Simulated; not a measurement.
**Charge state +2 of Y_i (4-fold void) in YF3 (Pnma)**

Wanted: the geometry of Y_i (4-fold void) at charge +2 in YF3 (Pnma), and the states that it brings. We take a cell of 64 host atoms with 1 Y put in.

Calculated with an electronic-structure code; plane-wave PAW DFT, PBEsol; relaxation and single points of a defect supercell at fixed charge in a uniform background.

### Step 1. Set-up

The cell holds 65 atoms: 17 Y and 48 F. Cell: a = 9.320 Å, b = 9.320 Å, c = 8.738 Å, α = 90.0°, β = 90.0°, γ = 85.6°. It derives from YF3 (space group Pnma). Nearest the centre at fractional (0.485, 0.534, 0.053): Y65 at 0.00 Å, F26 at 1.83 Å, F13 at 1.84 Å, F19 at 1.84 Å, F54 at 1.86 Å, Y4 at 2.21 Å, F47 at 2.30 Å, F15 at 2.44 Å. The cell carries charge +2.

Coordinates:

```xyz
65
Lattice="6.3310 6.8394 0.0000 -6.3310 6.8394 0.0000 0.0000 0.0000 8.7381" Properties=species:S:1:pos:R:3 pbc="T T T"
Y    -2.3368    5.1295    4.1010
Y     3.9943    5.1295    4.1010
Y    -0.8287    1.7098    1.9165
Y    -0.8287    8.5492    1.9165
Y     0.8287    5.1295    2.4525
Y     0.8287   11.9689    2.4525
Y    -3.9943    8.5492    0.2680
Y     2.3368    8.5492    0.2680
F     1.0450    2.9878    1.6515
F     1.0450    9.8272    1.6515
F     2.1205    3.8515    3.8360
F     2.1205   10.6909    3.8360
F    -2.1205    7.2712    0.5330
F     4.2105    7.2712    0.5330
F    -1.0450    6.4075    2.7175
F     5.2860    6.4075    2.7175
F    -3.0192    8.5492    2.5753
F     3.3118    8.5492    2.5753
F    -0.1463    5.1295    0.3908
F    -0.1463   11.9689    0.3908
F     0.1463    1.7098    3.9782
F     0.1463    8.5492    3.9782
F    -3.3118    5.1295    1.7937
F     3.0192    5.1295    1.7937
F    -5.2860    7.2712    1.6515
F     1.0450    7.2712    1.6515
F    -4.2105    6.4075    3.8360
F     2.1205    6.4075    3.8360
F    -2.1205    2.9878    0.5330
F    -2.1205    9.8272    0.5330
F    -1.0450    3.8515    2.7175
F    -1.0450   10.6909    2.7175
Y    -2.3368    5.1295    8.4700
Y     3.9943    5.1295    8.4700
Y    -0.8287    1.7098    6.2855
Y    -0.8287    8.5492    6.2855
Y     0.8287    5.1295    6.8216
Y     0.8287   11.9689    6.8216
Y    -3.9943    8.5492    4.6370
Y     2.3368    8.5492    4.6370
F     1.0450    2.9878    6.0206
F     1.0450    9.8272    6.0206
F     2.1205    3.8515    8.2051
F     2.1205   10.6909    8.2051
F    -2.1205    7.2712    4.9020
F     4.2105    7.2712    4.9020
F    -1.0450    6.4075    7.0865
F     5.2860    6.4075    7.0865
F    -3.0192    8.5492    6.9444
F     3.3118    8.5492    6.9444
F    -0.1463    5.1295    4.7598
F    -0.1463   11.9689    4.7598
F     0.1463    1.7098    8.3472
F     0.1463    8.5492    8.3472
F    -3.3118    5.1295    6.1627
F     3.0192    5.1295    6.1627
F    -5.2860    7.2712    6.0206
F     1.0450    7.2712    6.0206
F    -4.2105    6.4075    8.2051
F     2.1205    6.4075    8.2051
F    -2.1205    2.9878    4.9020
F    -2.1205    9.8272    4.9020
F    -1.0450    3.8515    7.0865
F    -1.0450   10.6909    7.0865
Y    -0.3106    6.9645    0.4591
```

Screening for the image-charge correction: ε∞ = (2.82, 2.74, 2.68), ε0 = (10.04, 9.91, 15.72), from a response run on this crystal (DFPT, PBEsol) at that run's own cell.

The cell's shortest repeat is 8.7 Å.

Spin is on, and the cell's moment is fixed at 1 μB.

### Step 2. Geometry, PBEsol

Each atom starts 0.05 Å or so off its site in a random direction. Forces are taken at one point at (¼, ¼, ¼). The cell holds 2 electrons fewer than the neutral one, with a uniform background that keeps it neutral on the whole. The electron count is odd, so at least one spin is unpaired; this run locks the moment at 1 μB.

qp2_M1.relax/input.yaml reads:

```yaml
crystal:
  lattice:
    - [6.33103595, 6.83936158, 0.0]
    - [-6.33103595, 6.83936158, 0.0]
    - [0.0, 0.0, 4.36903083]
  atoms:
    - { symbol: "Y", position: [0.19045052, 0.55954948, 0.93865484] }
    - { symbol: "Y", position: [0.69045052, 0.05954948, 0.93865484] }
    - { symbol: "Y", position: [0.05954948, 0.19045052, 0.43865484] }
    - { symbol: "Y", position: [0.55954948, 0.69045052, 0.43865484] }
    - { symbol: "Y", position: [0.44045052, 0.30954948, 0.56134516] }
    - { symbol: "Y", position: [0.94045052, 0.80954948, 0.56134516] }
    - { symbol: "Y", position: [0.30954948, 0.94045052, 0.06134516] }
    - { symbol: "Y", position: [0.80954948, 0.44045052, 0.06134516] }
    - { symbol: F, position: [0.30095837, 0.13589913, 0.3780092] }
    - { symbol: F, position: [0.80095837, 0.63589913, 0.3780092] }
    - { symbol: F, position: [0.44904163, 0.11410087, 0.8780092] }
    - { symbol: F, position: [0.94904163, 0.61410087, 0.8780092] }
    - { symbol: F, position: [0.36410087, 0.69904163, 0.1219908] }
    - { symbol: F, position: [0.86410087, 0.19904163, 0.1219908] }
    - { symbol: F, position: [0.38589913, 0.55095837, 0.6219908] }
    - { symbol: F, position: [0.88589913, 0.05095837, 0.6219908] }
    - { symbol: F, position: [0.38655222, 0.86344778, 0.58945129] }
    - { symbol: F, position: [0.88655222, 0.36344778, 0.58945129] }
    - { symbol: F, position: [0.36344778, 0.38655222, 0.08945129] }
    - { symbol: F, position: [0.86344778, 0.88655222, 0.08945129] }
    - { symbol: F, position: [0.13655222, 0.11344778, 0.91054871] }
    - { symbol: F, position: [0.63655222, 0.61344778, 0.91054871] }
    - { symbol: F, position: [0.11344778, 0.63655222, 0.41054871] }
    - { symbol: F, position: [0.61344778, 0.13655222, 0.41054871] }
    - { symbol: F, position: [0.11410087, 0.94904163, 0.3780092] }
    - { symbol: F, position: [0.61410087, 0.44904163, 0.3780092] }
    - { symbol: F, position: [0.13589913, 0.80095837, 0.8780092] }
    - { symbol: F, position: [0.63589913, 0.30095837, 0.8780092] }
    - { symbol: F, position: [0.05095837, 0.38589913, 0.1219908] }
    - { symbol: F, position: [0.55095837, 0.88589913, 0.1219908] }
    - { symbol: F, position: [0.19904163, 0.36410087, 0.6219908] }
    - { symbol: F, position: [0.69904163, 0.86410087, 0.6219908] }
  supercell: [1, 1, 2]
  defects:
    - { interstitial: { symbol: "Y", position: [0.484622, 0.533681, 0.052539] } }
total_charge: 2
basis:
  ecutwfc: 420
  xc_grid: 2
hamiltonian:
  xc: pbesol
kpoints:
  mp_grid: { grid: [1, 1, 1], shift: [0.25, 0.25, 0.25] }
magnetization:
  spin_polarized: true
  initial_magnetization: 1
  spin_locking: { lock_magnetization: hard }
scf:
  occupations: { method: fixed }
  max_iter: 60
output:
  forces: true
  charged_corrections: { epsilon: [2.82, 2.74, 2.68], static_epsilon: [10.04, 9.91, 15.72] }
relax:
  f_tol: 0.02
  max_steps: 80
  random_displacement: { amplitude: 0.05, seed: 9108 }
checkpoint:
  write: "../qp2_M1.relax.run"
  compress: false
  write_wavefunctions: true
  write_every: 100000
```

Run with:

```console
$ dft run input.yaml --threads 4 --pin off --max-ram 7536MiB --backend cpu --events-out ev --progress --plain --runs-dir out
```

Numbers of over 12 decimals in the logs are rounded to 6 here.

The log of the run:

```text
[... repeated set-up lines and file paths are left out, and long positions are rounded to six places ...]
Engine: dft, aarch64-unknown-linux-gnu
Pseudopotentials: kind: paw
Pseudopotential: Y, paw, valence charge 11, recommended cutoff 420 eV (normal), Y.paw
Pseudopotential: F, paw, valence charge 7, recommended cutoff 420 eV (normal), F.paw
Functional definition: PBEsol
  exchange = pbesol_x
  correlation = pbesol_c
Crystal: 65 atoms, lattice volume = 756.720 Å³
Basis set: ecut = 420 eV, 14795 PW (Γ), exchange–correlation on 128×128×120 points (8 copies of the dense FFT grid, shifted against one another)
Bands: 326, of which v1, the nominal top of the filled ones, is band 261 counted from 1 (260 counted from 0)
Symmetry: 1 space group operations
k-points: 1
Non-local potential: Y, projectors of the file, l = 0: 3, l = 1: 2, l = 2: 2, l = 3: 1
Non-local potential: F, projectors of the file, l = 0: 2, l = 1: 2, l = 2: 1
PAW form: soft (Blöchl's): semilocal exchange-correlation on the pseudo side does not see the compensation charge
PAW frozen core: Y, regenerated for the run's functional, and the local potential with it (the file was generated under x = pbe(κ = 0.804, μ = 0.219515), c = pbe(β = 0.066725))
PAW frozen core: F, regenerated for the run's functional, and the local potential with it (the file was generated under x = pbe(κ = 0.804, μ = 0.219515), c = pbe(β = 0.066725))
PAW one-centre angular grid: Y, 590 points (default); XC on 64 Gauss nodes
PAW one-centre angular grid: F, 110 points (default); XC on 64 Gauss nodes
Initial density: superposition of atomic densities (chi_scale 0.1, normalization cell, long waves kept (reshape's long-wave potential 0.62 eV rms))
Starting moments: Σ|m| = 1 μB on 65 of 65 sites
Initial wavefunctions: pseudopotential atomic-orbital guess
Functional: x = pbesol(κ = 0.804, μ = 0.123457), c = pbesol(β = 0.046)
SCF iter   1: F=—  HF=-103118.759205 eV  |F-HF|=—  |Δ(HF+E_count)|=         —  Δρ=8.01e-2 (↑7.57e-2 ↓8.01e-2)  dr2=3.72e2  dr2_m=3.72e-1  M=1.000 μB ∫|m|=1.068 μB  β_m=0.30  ethr=3.10e-3  ⟨swp⟩=5.0  Hψ=2646  notcnv=0  defer=126
preconditioner: auto → Resta (q_TF=auto, 2.564 Å⁻¹)  ε∞=4.5  [insulator: Δε(μ)=0.124 eV  Ē_g=15.797 eV  n_scr=218 (ndim 8)  ℏωp=29.6 eV  f_vac=0.000  ε∞_Penn≈4.5]
spin=Collinear: Resta preconditioning applied to the charge; magnetization (m = ρ↑ − ρ↓) channel mixes plain (no charge-response kernel on spin).
SCF iter   2: F=—  HF=-103085.249652 eV  |F-HF|=—  |Δ(HF+E_count)|=    3.35e1  Δρ=3.00e-2 (↑2.94e-2 ↓3.00e-2)  dr2=2.86e1  dr2_m=1.73e-1  M=1.000 μB ∫|m|=1.088 μB  β_m=0.31  ethr=3.10e-3  ⟨swp⟩=4.0  Hψ=1505  notcnv=0  defer=127
SCF iter   3: F=—  HF=-103079.744850 eV  |F-HF|=—  |Δ(HF+E_count)|=    5.50e0  Δρ=1.69e-2 (↑1.67e-2 ↓1.69e-2)  dr2=1.15e1  dr2_m=8.53e-2  M=1.000 μB ∫|m|=1.071 μB  β_m=0.53  ethr=3.10e-3  ⟨swp⟩=2.0  Hψ=950  notcnv=0  defer=126
SCF iter   4: F=—  HF=-103076.788038 eV  |F-HF|=—  |Δ(HF+E_count)|=    2.96e0  Δρ=7.83e-3 (↑7.83e-3 ↓7.72e-3)  dr2=2.56e0  dr2_m=1.11e-2  M=1.000 μB ∫|m|=1.047 μB  β_m=0.57  ethr=2.21e-3  ⟨swp⟩=2.0  Hψ=1210  notcnv=0  defer=127
SCF iter   5: F=—  HF=-103076.158632 eV  |F-HF|=—  |Δ(HF+E_count)|=   6.29e-1  Δρ=2.06e-3 (↑2.06e-3 ↓2.06e-3)  dr2=1.82e-1  dr2_m=1.62e-4  M=1.000 μB ∫|m|=1.037 μB  β_m=0.73  ethr=4.92e-4  ⟨swp⟩=3.0  Hψ=1059  notcnv=0  defer=127
SCF iter   6: F=—  HF=-103076.170864 eV  |F-HF|=—  |Δ(HF+E_count)|=   1.22e-2  Δρ=8.92e-4 (↑8.92e-4 ↓8.81e-4)  dr2=1.76e-2  dr2_m=9.89e-5  M=1.000 μB ∫|m|=1.036 μB  β_m=0.73  ethr=3.49e-5  ⟨swp⟩=2.5  Hψ=906  notcnv=0  defer=127
SCF iter   7: F=—  HF=-103076.175532 eV  |F-HF|=—  |Δ(HF+E_count)|=   4.67e-3  Δρ=2.95e-4 (↑2.95e-4 ↓2.95e-4)  dr2=1.90e-3  dr2_m=1.25e-5  M=1.000 μB ∫|m|=1.036 μB  β_m=0.81  ethr=3.37e-6  ⟨swp⟩=2.0  Hψ=1016  notcnv=0  defer=127
SCF iter   8: F=—  HF=-103076.178296 eV  |F-HF|=—  |Δ(HF+E_count)|=   2.76e-3  Δρ=1.68e-4 (↑1.68e-4 ↓1.63e-4)  dr2=5.86e-4  dr2_m=8.49e-7  M=1.000 μB ∫|m|=1.035 μB  β_m=0.74  ethr=3.65e-7  ⟨swp⟩=2.0  Hψ=1022  notcnv=0  defer=127
SCF iter   9: F=—  HF=-103076.178369 eV  |F-HF|=—  |Δ(HF+E_count)|=   7.33e-5  Δρ=3.99e-5 (↑3.75e-5 ↓3.99e-5)  dr2=5.95e-5  dr2_m=8.53e-8  M=1.000 μB ∫|m|=1.035 μB  β_m=0.83  ethr=1.12e-7  ⟨swp⟩=2.0  Hψ=1017  notcnv=0  defer=127
SCF iter  10: F=—  HF=-103076.178380 eV  |F-HF|=—  |Δ(HF+E_count)|=   1.09e-5  Δρ=2.33e-5 (↑2.33e-5 ↓2.26e-5)  dr2=1.03e-5  dr2_m=2.31e-8  M=1.000 μB ∫|m|=1.035 μB  β_m=0.83  ethr=1.92e-9  ⟨swp⟩=4.5  Hψ=1956  notcnv=0
SCF iter  11: F=-103076.178379 eV  HF=-103076.178380 eV  |F-HF|=6.36e-7  |Δ(HF+E_count)|=   2.74e-7  Δρ=7.57e-6 (↑7.57e-6 ↓7.49e-6)  dr2=1.39e-6  dr2_m=1.95e-9  M=1.000 μB ∫|m|=1.035 μB  ethr=1.92e-9  ⟨swp⟩=3.0  Hψ=1470  notcnv=0
SCF 1 converged in 11 iterations: F = -103076.178379 eV  dr2 = 1.39e-6
  greatest PAW one-centre occupation: 0.994 electrons in one spin orbital (limit 2), on the Y atom at site 64 (counted from 0), in its partial waves of l = 0
relax step   1: F+E_penalty+E_count = -103076.17837941 eV  Δ(F+E_penalty+E_count) = +0.000e0 eV  max|allowed force component| = 1.131e1 eV/Å  Δτ_max = 0.0000 Å  (11 SCF iters, dr2 threshold 1.00e-5 eV, accepted)
[... the SCF cycles and remarks between the steps are left out from here to the last step ...]
relax step   2: F+E_penalty+E_count = -103083.10789184 eV  Δ(F+E_penalty+E_count) = -6.930e0 eV  max|allowed force component| = 6.080e0 eV/Å  Δτ_max = 0.1949 Å  (8 SCF iters, dr2 threshold 1.00e-4 eV, accepted)
relax step   3: F+E_penalty+E_count = -103086.53166037 eV  Δ(F+E_penalty+E_count) = -3.424e0 eV  max|allowed force component| = 1.786e0 eV/Å  Δτ_max = 0.1949 Å  (7 SCF iters, dr2 threshold 1.00e-4 eV, accepted)
relax step   4: F+E_penalty+E_count = -103087.93153264 eV  Δ(F+E_penalty+E_count) = -1.400e0 eV  max|allowed force component| = 4.267e-1 eV/Å  Δτ_max = 0.2000 Å  (6 SCF iters, dr2 threshold 1.00e-4 eV, accepted)
relax step   5: F+E_penalty+E_count = -103088.09080218 eV  Δ(F+E_penalty+E_count) = -1.593e-1 eV  max|allowed force component| = 3.831e-1 eV/Å  Δτ_max = 0.2000 Å  (7 SCF iters, dr2 threshold 1.14e-5 eV, accepted)
relax step   6: F+E_penalty+E_count = -103088.13507264 eV  Δ(F+E_penalty+E_count) = -4.427e-2 eV  max|allowed force component| = 9.681e-2 eV/Å  Δτ_max = 0.0694 Å  (6 SCF iters, dr2 threshold 9.17e-6 eV, accepted)
relax step   7: F+E_penalty+E_count = -103088.14109878 eV  Δ(F+E_penalty+E_count) = -6.026e-3 eV  max|allowed force component| = 3.505e-2 eV/Å  Δτ_max = 0.0451 Å  (6 SCF iters, dr2 threshold 5.99e-7 eV, accepted)
SCF iter   1: F=—  HF=-103088.140958 eV  |F-HF|=—  |Δ(HF+E_count)|=         —  Δρ=2.65e-4 (↑2.65e-4 ↓2.50e-4)  dr2=1.10e-3  dr2_m=1.58e-5  M=1.000 μB ∫|m|=1.032 μB  β_m=0.30  ethr=2.78e-6  ⟨swp⟩=5.0  Hψ=1374  notcnv=0  defer=127
SCF iter   2: F=—  HF=-103088.140782 eV  |F-HF|=—  |Δ(HF+E_count)|=   1.75e-4  Δρ=1.80e-4 (↑1.80e-4 ↓1.70e-4)  dr2=4.95e-4  dr2_m=7.63e-6  M=1.000 μB ∫|m|=1.032 μB  β_m=0.59  ethr=2.12e-7  ⟨swp⟩=1.5  Hψ=697  notcnv=0  defer=127
SCF iter   3: F=—  HF=-103088.140676 eV  |F-HF|=—  |Δ(HF+E_count)|=   1.07e-4  Δρ=2.88e-5 (↑2.87e-5 ↓2.88e-5)  dr2=1.61e-5  dr2_m=1.49e-7  M=1.000 μB ∫|m|=1.032 μB  β_m=0.60  ethr=9.50e-8  ⟨swp⟩=2.0  Hψ=963  notcnv=0  defer=121
SCF iter   4: F=—  HF=-103088.142034 eV  |F-HF|=—  |Δ(HF+E_count)|=   1.36e-3  Δρ=1.11e-5 (↑1.11e-5 ↓1.06e-5)  dr2=2.32e-6  dr2_m=2.27e-8  M=1.000 μB ∫|m|=1.032 μB  β_m=0.71  ethr=3.08e-9  ⟨swp⟩=2.0  Hψ=1034  notcnv=0  defer=121
SCF iter   5: F=—  HF=-103088.142034 eV  |F-HF|=—  |Δ(HF+E_count)|=  5.24e-10  Δρ=2.32e-6 (↑2.32e-6 ↓2.20e-6)  dr2=1.19e-7  dr2_m=7.63e-10  M=1.000 μB ∫|m|=1.032 μB  β_m=0.82  ethr=4.46e-10  ⟨swp⟩=2.0  Hψ=1006  notcnv=0  defer=121
SCF iter   6: F=-103088.142034 eV  HF=-103088.142034 eV  |F-HF|=6.34e-9  |Δ(HF+E_count)|=   2.82e-8  Δρ=9.81e-7 (↑9.81e-7 ↓9.73e-7)  dr2=1.84e-8  dr2_m=4.13e-11  M=1.000 μB ∫|m|=1.032 μB  ethr=1.92e-11  ⟨swp⟩=3.5  Hψ=1573  notcnv=0
SCF 8 converged in 6 iterations: F = -103088.142034 eV  dr2 = 1.84e-8
relax step   8: F+E_penalty+E_count = -103088.14203435 eV  Δ(F+E_penalty+E_count) = -9.356e-4 eV  max|allowed force component| = 9.307e-3 eV/Å  Δτ_max = 0.0068 Å  (6 SCF iters, accepted)
NSCF: frozen V_eff on 1 k-points
the band table was solved once a step of the walk had ended and its energy, with any forces and stress, was formed, with the checks that follow a solve (2722 applications of the Hamiltonian). They found nothing against the state; [...]
SCF converged after 6 iterations
Stability checked in part: among states of this total moment the steps that led to this state did not find it unstable. No probe was made; neither looks for a lower state of another moment (fixed_total_moment; see scf.lower_state_search)
Magnetization: 1.0000 μB (261.0000 up, 260.0000 down)
Absolute magnetization: 1.0357 μB (∫|ρ↑−ρ↓|, with the PAW one-centre terms)
Spin contamination: 0.0012 ħ² per cell (⟨S²⟩ above its minimum at these occupations)
Per-site moments (μB) at R_I (Å): [(0.000533855, 0.921105), (0.000454119, 0.916801), (7.742889217775746e-5, 0.918926), [... 62 left out ...]
Free energy (F): -103088.142034 eV
Harris-Foulkes:  -103088.142034 eV  (|F-HF|=6.34e-9)
Internal energy: -103088.142034 eV  (E = F + TS)
E sigma→0 (E₀):  -103088.142034 eV
Fermi energy:    11.649228 (↑ 11.649228, ↓ 6.120545) eV
--- Per-component energies (eV) ---
  E_band       = -2430.066312
  E_kinetic    = 15111.847080
  E_local      = -32707.425588  (includes V_loc(G=0)·N_el)
  E_nonlocal   = 4406.750096
  E_hartree    = 11559.296140
  E_xc         = -6717.492772
  E_vxc        = -8269.784969  (∫ρ·V_xc dr)
  E_paw        = -56446.377010  (= ΣΔE_a)
  E_vpaw       = -4090.139004  (= ΣTr[D̂ρ^β])
  E_aug_tail   = 0.098254  (compensation charges beyond the density's cutoff)
  E_ewald      = -38299.404616
  E_core_change = 4.566384  (= ΣΔE_core)
  E_smearing   = -0.000000  (= −TS)
  E_closure    = 0.000000  (closes the sum)
  E_deformation_potential = 35.288684  (in the stress; not in F)
  Σ components = -103088.142034   (vs F -103088.142034, Δ=0.00e0)
--- Forces (eV/Å), atoms counted from 1 ---
  atom   1  Y      0.00365681     0.00063134    -0.00555460
  atom   2  Y     -0.00070482     0.00182951     0.00056645
  [... 1 atom left out ...]
  atom   4  Y     -0.00105003    -0.00904470    -0.00332793
  [... 8 atoms left out ...]
  atom  13  F      0.00607038     0.00530642     0.00317023
  [... 1 atom left out ...]
  atom  15  F     -0.00128926     0.00103930     0.00263716
  [... 3 atoms left out ...]
  atom  19  F      0.00195756     0.00465426    -0.00636439
  [... 6 atoms left out ...]
  atom  26  F      0.00122166    -0.00241372    -0.00826467
  [... 6 atoms left out ...]
  atom  33  Y     -0.00235330    -0.00165678    -0.00077697
  [... 13 atoms left out ...]
  atom  47  F      0.00532806    -0.00441486    -0.00197844
  [... 6 atoms left out ...]
  atom  54  F      0.00640397    -0.00175108    -0.00168941
  [... 5 atoms left out ...]
  atom  60  F     -0.00533886    -0.00399713    -0.00135730
  [... 4 atoms left out ...]
  atom  65  Y     -0.00095293     0.00218755     0.00930601
  max |Σ_I F_I| component: 3.59e-5 eV/Å
--- Charged-cell corrections in eV (Makov–Payne, q = +2.000 e, ε = [10.040, 9.910, 15.720]) ---
  F (periodic)     = -103088.142034  (uncorrected; the corrections below are reported, never added to it)
  E_corr1          = +0.750577  (monopole, q²α_M/2ε̄L, of the cell on which ε is isotropic)
  F Makov-Payne    = -103087.391457  (F + E_corr1; no measured alignment; for a localised charge, not one spread in a band: unchecked)
  no potential alignment in this run, which stands beside a crystal: run the host's input off dft write-host-input, and read the two finished runs by dft place-levels (neither reads a slab, a wire or a sheet, whose cell leaves a vacuum)
--- Band table (eV) ---
  k-point 0 ↑: bands = ["-32.4956", "-32.4670", "-32.4097", "-32.4051", [... 318 left out ...] "16.1641", "16.1985", "16.2274", "16.2449"]
  k-point 0 ↓: bands = ["-32.4693", "-32.4565", "-32.4089", "-32.4044", [... 318 left out ...] "16.1795", "16.2093", "16.2472", "16.2846"]
--- Relaxed structure (8 steps of the walk, 8 accepted, 0 SCFs on fresh bases) ---
  F+E_penalty+E_count = -103088.14203435 eV   max|allowed force component| = 9.307e-3 eV/Å
  atoms:
    - { symbol: Y, position: [0.183432, 0.559551, 0.460461] }
    - { symbol: Y, position: [0.701453, 0.062649, 0.473723] }
    [... 1 atom left out ...]
    - { symbol: Y, position: [0.549212, 0.733274, 0.280685] }
    [... 8 atoms left out ...]
    - { symbol: F, position: [0.341430, 0.701835, 0.058165] }
    [... 1 atom left out ...]
    - { symbol: F, position: [0.398184, 0.541492, 0.290560] }
    [... 3 atoms left out ...]
    - { symbol: F, position: [0.330379, 0.379123, 0.066235] }
    [... 6 atoms left out ...]
    - { symbol: F, position: [0.630323, 0.411212, 0.202268] }
    [... 6 atoms left out ...]
    - { symbol: Y, position: [0.166303, 0.562755, 0.949906] }
    [... 13 atoms left out ...]
    - { symbol: F, position: [0.386602, 0.561813, 0.810047] }
    [... 6 atoms left out ...]
    - { symbol: F, position: [0.669221, 0.606319, 0.922113] }
    [... 5 atoms left out ...]
    - { symbol: F, position: [0.628541, 0.312488, 0.941397] }
    [... 4 atoms left out ...]
    - { symbol: Y, position: [0.496400, 0.517691, 0.032356] }
```

Run time: 6.2 min. Hardware: 4 threads of Arm Neoverse N1, shared host; peak memory 2.8 GiB.

The steps of the relaxation:

```tsv
step	energy less that of the first step (eV)	largest force component (eV/Å)
1	0.0000	11.3080
2	-6.9295	6.0798
3	-10.3533	1.7862
4	-11.7532	0.4267
5	-11.9124	0.3831
6	-11.9567	0.0968
7	-11.9627	0.0350
8	-11.9637	0.0093
```

The atoms that moved most (Å, from the sites as typed, ahead of the random displacement, the mean shift of all atoms taken out):

```tsv
atom	dx	dy	dz	length
Y4	-0.336	0.233	0.533	0.672
F54	0.253	0.186	-0.293	0.429
F26	0.343	-0.137	0.113	0.386
F19	-0.161	-0.266	0.185	0.362
Y37	0.143	-0.063	-0.251	0.296
Y33	-0.172	-0.132	-0.173	0.277
F17	-0.269	-0.027	-0.004	0.270
Y5	0.068	-0.158	0.201	0.265
```

The largest force component ends at 0.0093 eV/Å, within the tolerance of 0.02 eV/Å. The energy fell by 11.96 eV, counted from the randomly displaced start.

Neighbours of Y65 at the end:

```tsv
atom	distance (Å)
F54	2.100
F19	2.111
F26	2.134
F13	2.168
F47	2.219
F60	2.333
F15	2.438
Y4	3.023
```

[end of part 1 of 2]

[Logs are printed without paths, hosts, clocks, repeated set-up lines and the standing remarks that a program may print on its own settings, such as how far it seeks lower states.]

[Hosts, paths, dates, database ids (printed as entryN), source tags and the programs' standing remarks are cut or masked in the printed files.]

[A defect's name tells the site on which it was built; relaxed atoms can leave that site.]

[For some hosts the program warned that the k-mesh of the response run may be too coarse for force constants and the static dielectric constant; such warnings are not shown here.]
